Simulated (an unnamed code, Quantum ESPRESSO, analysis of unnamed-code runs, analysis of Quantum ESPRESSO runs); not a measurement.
# Cr on the Ga site in GaAs: charge-transition level, QE: PBE (Quantum ESPRESSO)

Subject: Cr on the Ga site in GaAs. Wanted: its charge-transition level, in one set-up (QE: PBE, GBRV 1.5 PBE, 32-site cell, PBE lattice, k: the single point 1/4 1/4 1/4 then 2x2x2 shifted, start relaxed with the unnamed code). The model is a cell of 32 host atoms with 1 Ga taken out and 1 Cr put in. The level is the Fermi energy at which two charge states have equal formation energy, after a correction for the images of the charge. Other potentials or another program check that the number doesn't hang on one set of files.

What was measured. (0/-1) level above the valence-band top: 0.74 eV (quoted in “First-principles investigation of the assumptions underlying model-Hamiltonian approaches to ferromagnetism of 3d impurities in III-V semiconductors”, 2004, Priya Mahadevan and Alex Zunger, quoting earlier work (2003)). The calculation is set beside it at the end.

Program: Quantum ESPRESSO 7.5. Level of theory: Quantum ESPRESSO plane-wave DFT, PBE, GBRV 1.5 PBE potentials; relaxation of all atoms of a defect supercell. Results are calculated unless marked as measured.

## Step 1: Set-up

The cell holds 32 atoms: 15 Ga, 1 Cr and 16 As. Cell: a = 9.937 Å, b = 9.937 Å, c = 9.937 Å, α = 109.5°, β = 109.5°, γ = 109.5°. It derives from GaAs (space group F-43m). Nearest the centre at fractional (0.250, 0.500, 0.250): Cr7 at 0.01 Å, As22 at 2.44 Å, As19 at 2.44 Å, As28 at 2.45 Å, As23 at 2.45 Å, Ga16 at 3.98 Å, Ga6 at 3.98 Å, Ga8 at 3.99 Å.

The host's primitive cell comes from a first run (Quantum ESPRESSO plane-wave DFT, PBE, GBRV 1.5 PBE potentials; relaxation of cell and atoms of a defect-free cell): vectors of 4.057, 4.057 and 4.057 Å. That is 23.60 Å³ an atom, 4.5 % over the diffraction cell's volume. The supercell is built on it.

The start below was first relaxed with the unnamed code (plane-wave PAW DFT, PBE; 1.8 min).

## Step 2: Relaxation, charge 0

Every later number rests on the structure around the defect, so the atoms are relaxed at the host's lattice first.

Contents of pw.in:

```
&CONTROL
  calculation = 'relax'
  prefix = 'pwscf'
  outdir = './tmp'
  pseudo_dir = './pseudo'
  tprnfor = .true.
  disk_io = 'low'
  nstep = 70
  forc_conv_thr = 0.00078
  etot_conv_thr = 0.0001
/
&SYSTEM
  ibrav = 0
  nat = 32
  ntyp = 3
  ecutwfc = 45
  ecutrho = 360
  nbnd = 195
  occupations = 'smearing'
  smearing = 'fd'
  degauss = 0.00073499
  nspin = 2
  starting_magnetization(1) = 0.0263
  starting_magnetization(2) = 0.0357
  starting_magnetization(3) = 0.1
  tot_magnetization = 3
  nosym = .true.
/
&ELECTRONS
  conv_thr = 3d-08
  electron_maxstep = 100
  mixing_beta = 0.3
/
&IONS
  ion_dynamics = 'bfgs'
/
ATOMIC_SPECIES
Ga    69.7230 ga_pbe_v1.4.uspp.F.UPF
Cr    51.9961 cr_pbe_v1.5.uspp.F.UPF
As    74.9216 as_pbe_v1.uspp.F.UPF
CELL_PARAMETERS angstrom
  -5.7369015769    5.7369015769   -5.7369015769
   5.7369015769    5.7369015769    5.7369015769
   5.7369015769   -5.7369015769   -5.7369015769
ATOMIC_POSITIONS crystal
Ga    -0.0008483678   -0.0039381530   -0.0033662851
Ga    -0.0012541183    0.2465988854    0.7449769766
Ga    -0.0017058788    0.5027567973    0.5021113028
Ga    -0.0017245070    0.7523677238    0.2522218913
Ga     0.2490487728   -0.0000383535    0.7492859083
Ga     0.2490483237    0.2537368404    0.4939470416
Cr     0.2507004546    0.5011874351    0.2498381296
Ga     0.2490591775    0.7444326111    0.0030607087
Ga     0.5001836166    0.0040315227    0.5036940374
Ga     0.4985701324    0.2460892825    0.2462551911
Ga     0.4988445267    0.4968495793   -0.0044072550
Ga     0.5001581345    0.7540343140    0.7537759417
Ga     0.7490806828   -0.0000035105    0.2493031428
Ga     0.7585409554    0.2554604499    0.0049615780
Ga     0.7491222401    0.5000179953    0.7493072685
Ga     0.7401200456    0.7463000390    0.4958440170
As    -0.0045600076   -0.0045704184    0.7450248974
As    -0.0012865869    0.2507891133    0.4966420283
As     0.0101477784    0.5088146780    0.2585668814
As    -0.0011582602    0.7472892588    0.0003511064
As     0.2490061025    0.0043166859    0.5001008256
As     0.2484120923    0.2511967109    0.2398635818
As     0.2481979572    0.4898706049   -0.0004564531
As     0.2489372277    0.7506796789    0.7537115675
As     0.4992336555   -0.0023350516    0.2507717916
As     0.5027078322    0.2490725181   -0.0014932672
As     0.4993039211    0.5011520822    0.7471420727
As     0.4892964973    0.7496584047    0.4995575285
As     0.7527789308    0.0023401768    0.0020803145
As     0.7527360887    0.2526508456    0.7517945326
As     0.7455026518    0.4985744034    0.4982174241
As     0.7455359383    0.7488380857    0.2481299847
K_POINTS crystal
1
0.25 0.25 0.25 1.0
```

Launch:

```
$ OMP_NUM_THREADS=1 mpirun -n 8 pw.x -in pw.in > pw.out
```

The program printed:

```text
This program is part of the open-source Quantum ESPRESSO suite
     for quantum simulation of materials; please cite
         "P. Giannozzi et al., J. Phys.:Condens. Matter 21 395502 (2009);
         "P. Giannozzi et al., J. Phys.:Condens. Matter 29 465901 (2017);
         "P. Giannozzi et al., J. Chem. Phys. 152 154105 (2020);
          URL
     in publications or presentations arising from this work. More details at

     Subspace diagonalization in iterative solution of the eigenvalue problem:
     one sub-group per band group will be used
     scalapack distributed-memory algorithm (size of sub-group:  2*  2 procs)

     --------------------
     sticks:   dense  smooth     PW     G-vecs:    dense   smooth      PW
     Min        1190     595    159                73544    25977    3611
     Max        1191     596    160                73546    25978    3614
     Sum        9525    4763   1273               588361   207819   28897

     Using Slab Decomposition

     bravais-lattice index     =            0
     lattice parameter (alat)  =      18.7775  a.u.
     unit-cell volume          =    5096.6967 (a.u.)^3
     number of atoms/cell      =           32
     number of atomic types    =            3
     number of electrons       =       379.00 (up: 191.00, down: 188.00)
     number of Kohn-Sham states=          195
     kinetic-energy cutoff     =      45.0000  Ry
     charge density cutoff     =     360.0000  Ry
     scf convergence threshold =      3.0E-08
     mixing beta               =       0.3000
     number of iterations used =            8  plain     mixing
     energy convergence thresh.=      1.0E-04
     force convergence thresh. =      7.8E-04
     Exchange-correlation= SLA  PW   PBE  PBE
                           (   1   4   3   4   0   0   0)
     nstep                     =           70

     celldm(1)=  18.777462  celldm(2)=   0.000000  celldm(3)=   0.000000
     celldm(4)=   0.000000  celldm(5)=   0.000000  celldm(6)=   0.000000

     crystal axes: (cart. coord. in units of alat)
               a(1) = (  -0.577350   0.577350  -0.577350 )
               a(2) = (   0.577350   0.577350   0.577350 )
               a(3) = (   0.577350  -0.577350  -0.577350 )

     reciprocal axes: (cart. coord. in units 2 pi/alat)
               b(1) = (  0.000000  0.866025 -0.866025 )
               b(2) = (  0.866025  0.866025 -0.000000 )
               b(3) = (  0.866025  0.000000 -0.866025 )

     PseudoPot. # 1 for Ga read from file:
     ga_pbe_v1.4.uspp.F.UPF
     Pseudo is Ultrasoft + core correction, Zval = 19.0
     Generated by new atomic code, or converted to UPF format
     Using radial grid of  871 points,  6 beta functions with:
                l(1) =   0
                l(2) =   0
                l(3) =   1
                l(4) =   1
                l(5) =   2
                l(6) =   2
     Q(r) pseudized with  8 coefficients,  rinner =    1.250   1.250   1.250
                                                       1.250   1.250

     PseudoPot. # 2 for Cr read from file:
     cr_pbe_v1.5.uspp.F.UPF
     Pseudo is Ultrasoft + core correction, Zval = 14.0
     Generated by new atomic code, or converted to UPF format
     Using radial grid of  857 points,  6 beta functions with:
                l(1) =   0
                l(2) =   0
                l(3) =   1
                l(4) =   1
                l(5) =   2
                l(6) =   2
     Q(r) pseudized with  8 coefficients,  rinner =    0.950   0.950   0.950
                                                       0.950   0.950

     PseudoPot. # 3 for As read from file:
     as_pbe_v1.uspp.F.UPF
     Pseudo is Ultrasoft + core correction, Zval =  5.0
     Generated by new atomic code, or converted to UPF format
     Using radial grid of  875 points,  6 beta functions with:
                l(1) =   0
                l(2) =   0
                l(3) =   1
                l(4) =   1
                l(5) =   2
                l(6) =   2
     Q(r) pseudized with  8 coefficients,  rinner =    1.300   1.300   1.300
                                                       1.300   1.300

     atomic species   valence    mass     pseudopotential
     Ga               19.00    69.72300     Ga( 1.00)
     Cr               14.00    51.99610     Cr( 1.00)
     As                5.00    74.92160     As( 1.00)

     Starting magnetic structure
     atomic species   magnetization
     Ga              0.026
     Cr              0.036
     As              0.100

     No symmetry found

   Cartesian axes

     site n.     atom                  positions (alat units)
         1        Ga     tau(   1) = (  -0.0037274  -0.0008200   0.0001596  )
         2        Ga     tau(   2) = (   0.5732107  -0.2884628  -0.2870147  )
         3        Ga     tau(   3) = (   0.5811458  -0.0006122   0.0013576  )
         4        Ga     tau(   4) = (   0.5809957   0.2877637   0.2897550  )
         5        Ga     tau(   5) = (   0.2887899  -0.2888342  -0.5764109  )
         6        Ga     tau(   6) = (   0.2878874   0.0051027  -0.2824735  )
         7        Cr     tau(   7) = (   0.2888628   0.2898586   0.0003746  )
         8        Ga     tau(   8) = (   0.2877711   0.5718257   0.2842369  )
         9        Ga     tau(   9) = (   0.0043543   0.0003009  -0.5772614  )
        10        Ga     tau(  10) = (  -0.0035944   0.2877538  -0.2879454  )
        11        Ga     tau(  11) = (  -0.0036963   0.5774088   0.0013927  )
        12        Ga     tau(  12) = (   0.5817682   0.2889156  -0.2886173  )
        13        Ga     tau(  13) = (  -0.2885487   0.2885447  -0.5764192  )
        14        Ga     tau(  14) = (  -0.2875891   0.5825694  -0.2933182  )
        15        Ga     tau(  15) = (   0.2887924   0.2885787  -0.5764332  )
        16        Ga     tau(  16) = (   0.2898437   0.5719094  -0.2827077  )
        17        As     tau(  17) = (   0.4301343  -0.4354118  -0.4301463  )
        18        As     tau(  18) = (   0.4322724  -0.1426861  -0.1412004  )
        19        As     tau(  19) = (   0.4371891   0.1503395   0.1386218  )
        20        As     tau(  20) = (   0.4323191   0.4305762   0.4319137  )
        21        As     tau(  21) = (   0.1474618  -0.1424774  -0.4300048  )
        22        As     tau(  22) = (   0.1400930   0.1499640  -0.1368776  )
        23        As     tau(  23) = (   0.1392662   0.4263876   0.1397933  )
        24        As     tau(  24) = (   0.7248367   0.1419735  -0.1454744  )
        25        As     tau(  25) = (  -0.1447977   0.1421014  -0.4343640  )
[...]
atom   15 type  1   force =    -0.00000108   -0.00016255   -0.00006156
     atom   16 type  1   force =    -0.00003706   -0.00007440    0.00009860
[...]
Total force =     0.002051     Total SCF correction =     0.000346
     SCF correction compared to forces is large: reduce conv_thr to get better values

     BFGS Geometry Optimization
     Energy error            =      4.2E-06 Ry
     Gradient error          =      8.1E-04 Ry/Bohr

     number of scf cycles    =   1
     number of bfgs steps    =   0

     energy             new  =   -7050.5366956531 Ry

     new trust radius        =       0.0009099821 bohr
     new conv_thr            =       0.0000000300 Ry

ATOMIC_POSITIONS (crystal)
Ga              -0.0008498385       -0.0039393560       -0.0033802773
Ga              -0.0012557298        0.2465953856        0.7449805425
Ga              -0.0017134393        0.5027576026        0.5020999763
Ga              -0.0017195767        0.7523766472        0.2522298520
Ga               0.2490457703       -0.0000448582        0.7492884764
Ga               0.2490454465        0.2537283509        0.4939438967
Cr               0.2506700422        0.5011605500        0.2498289823
Ga               0.2490584619        0.7444331589        0.0030554773
Ga               0.5001775517        0.0040290611        0.5036790426
Ga               0.4985727226        0.2460914499        0.2462620856
Ga               0.4988372023        0.4968532860       -0.0044186785
Ga               0.5001584244        0.7540318155        0.7537801799
Ga               0.7490710021       -0.0000155187        0.2493059829
Ga               0.7585222151        0.2554512951        0.0049481003
Ga               0.7491175825        0.5000104490        0.7493100579
Ga               0.7401120667        0.7462948986        0.4958377605
[...]
NEW-OLD atomic charge density approx. for the potential

     negative rho (up, down):  0.000E+00 3.668E-03
     Generating pointlists ...

     Self-consistent Calculation

     iteration #  1     ecut=    45.00 Ry     beta= 0.30
     Davidson diagonalization with overlap
     ethr =  1.00E-06,  avg # of iterations =  2.0

     Threshold (ethr) on eigenvalues was too large:
     Diagonalizing with lowered threshold

     Davidson diagonalization with overlap
     ethr =  2.76E-10,  avg # of iterations =  7.0

     negative rho (up, down):  0.000E+00 3.669E-03

     total energy              =   -7050.53669905 Ry
     estimated scf accuracy    <       0.00000110 Ry

     total magnetization       =     3.00 Bohr mag/cell
     absolute magnetization    =     3.93 Bohr mag/cell

     iteration #  2     ecut=    45.00 Ry     beta= 0.30
     Davidson diagonalization with overlap
     ethr =  2.90E-10,  avg # of iterations =  7.0

     negative rho (up, down):  0.000E+00 3.668E-03

     total energy              =   -7050.53669895 Ry
     estimated scf accuracy    <       0.00000643 Ry

     total magnetization       =     3.00 Bohr mag/cell
     absolute magnetization    =     3.93 Bohr mag/cell

     iteration #  3     ecut=    45.00 Ry     beta= 0.30
     Davidson diagonalization with overlap
     ethr =  2.90E-10,  avg # of iterations =  6.0

     negative rho (up, down):  0.000E+00 3.669E-03

     total energy              =   -7050.53669944 Ry
     estimated scf accuracy    <       0.00000006 Ry

     total magnetization       =     3.00 Bohr mag/cell
     absolute magnetization    =     3.93 Bohr mag/cell

     iteration #  4     ecut=    45.00 Ry     beta= 0.30
     Davidson diagonalization with overlap
     ethr =  1.57E-11,  avg # of iterations =  4.5

     negative rho (up, down):  0.000E+00 3.670E-03

     Magnetic moment per site  (integrated on atomic sphere of radius R)
[...]
atom  25 (R=0.101)  charge=  2.6945  magn=  0.0009
     atom  26 (R=0.101)  charge=  2.6903  magn= -0.0076
     atom  27 (R=0.101)  charge=  2.6953  magn=  0.0014
     atom  28 (R=0.101)  charge=  2.7050  magn= -0.0521
     atom  29 (R=0.101)  charge=  2.6966  magn=  0.0028
     atom  30 (R=0.101)  charge=  2.6960  magn=  0.0022
     atom  31 (R=0.101)  charge=  2.6951  magn=  0.0015
     atom  32 (R=0.101)  charge=  2.6945  magn=  0.0009

     End of self-consistent calculation

 ------ SPIN UP ------------

          k = 0.4330 0.4330-0.4330 ( 25972 PWs)   bands (ev):

[...]
7.4110   8.1055   8.1404

 ------ SPIN DOWN ----------

          k = 0.4330 0.4330-0.4330 ( 25972 PWs)   bands (ev):

[...]
-3.7584  -3.7583  -3.7468  -3.7420  -3.7415  -3.7386  -3.7365  -3.7278
    -3.7178  -3.7042  -3.7035  -3.4950   0.6173   0.6174   0.6404   0.6440
     0.6497   0.6702   0.6708   0.6760   0.6999   0.7099   0.7102   1.9593
     2.6889   2.6895   2.7141   3.3480   3.6371   3.6474   3.6671   3.6674
     3.6980   3.7045   3.7277   3.7281   3.8759   3.8939   3.8944   4.3479
     4.7936   4.8148   4.8364   4.8404   4.8407   4.8577   4.8654   4.8660
     4.8750   4.9880   4.9890   5.0216   5.9037   5.9041   5.9967   6.0855
     6.1254   6.1357   6.1359   6.1416   8.0159   8.0626   8.1146   8.1171
     8.1286   8.3706   8.4804

     the spin up/dw Fermi energies are     7.2930    7.0767 ev

!    total energy              =   -7050.53669946 Ry
     estimated scf accuracy    <       0.00000002 Ry
     smearing contrib. (-TS)   =      -0.00000030 Ry
     internal energy E=F+TS    =   -7050.53669916 Ry

     The total energy is F=E-TS. E is the sum of the following terms:
     one-electron contribution =   -6309.30650067 Ry
     hartree contribution      =    3272.46338519 Ry
     xc contribution           =   -1255.79276004 Ry
     ewald contribution        =   -2757.90082364 Ry

     total magnetization       =     3.00 Bohr mag/cell
     absolute magnetization    =     3.93 Bohr mag/cell

     convergence has been achieved in   4 iterations

     negative rho (up, down):  0.000E+00 3.670E-03

     Forces acting on atoms (cartesian axes, Ry/au):

[...]
atom   25 type  3   force =    -0.00006802   -0.00011709   -0.00008113
     atom   26 type  3   force =     0.00001129   -0.00006930   -0.00013939
     atom   27 type  3   force =     0.00006893    0.00018181    0.00012907
     atom   28 type  3   force =     0.00016944    0.00035705   -0.00011172
     atom   29 type  3   force =     0.00006758    0.00003151   -0.00012901
     atom   30 type  3   force =     0.00007034    0.00015839   -0.00012995
     atom   31 type  3   force =    -0.00006990   -0.00010610    0.00020353
     atom   32 type  3   force =    -0.00001851   -0.00011126    0.00009300

     Total force =     0.001619     Total SCF correction =     0.000401
     SCF correction compared to forces is large: reduce conv_thr to get better values
     Energy error            =      3.8E-06 Ry
     Gradient error          =      6.7E-04 Ry/Bohr

     bfgs converged in   2 scf cycles and   1 bfgs steps
     (criteria: energy <  1.0E-04 Ry, force <  7.8E-04 Ry/Bohr)

     End of BFGS Geometry Optimization

     Final energy             =   -7050.5366994568 Ry

     File ./tmp/pwscf.bfgs deleted, as requested
Begin final coordinates

ATOMIC_POSITIONS (crystal)
[...]
As               0.4992327831       -0.0023453151        0.2507743796
As               0.5027146604        0.2490689549       -0.0014833912
As               0.4993087354        0.5011693134        0.7471412342
As               0.4893270708        0.7496923652        0.4995774823
As               0.7527888778        0.0023466213        0.0020911667
As               0.7527557315        0.2526666450        0.7518083820
As               0.7454852254        0.4985643073        0.4981992163
As               0.7455250988        0.7488319137        0.2481244524
End final coordinates

=------------------------------------------------------------------------------=
   JOB DONE.
=------------------------------------------------------------------------------=
```

Hardly anything moved in the relaxation; the energy changed by under 0.2 meV an atom.

Neighbours of Cr7 at the end:

```tsv
atom	distance (Å)
As28	2.443
As23	2.444
As22	2.445
As19	2.446
Ga16	3.971
Ga8	3.976
Ga6	3.988
Ga14	3.993
```

This step gave:

```
total moment                          : 3.000 μB
integral of the absolute spin density : 3.926 μB
```

(Part 1 of 4 ends here.)

[Logs are printed without paths, hosts, clocks, repeated set-up lines and the standing remarks that a program may print on its own settings, such as how far it seeks lower states.]

[Hosts, paths, dates, database ids (printed as entryN), source tags and the programs' standing remarks are cut or masked in the printed files.]

[For some hosts the program warned that the k-mesh of the response run may be too coarse for force constants and the static dielectric constant; such warnings are not shown here.]
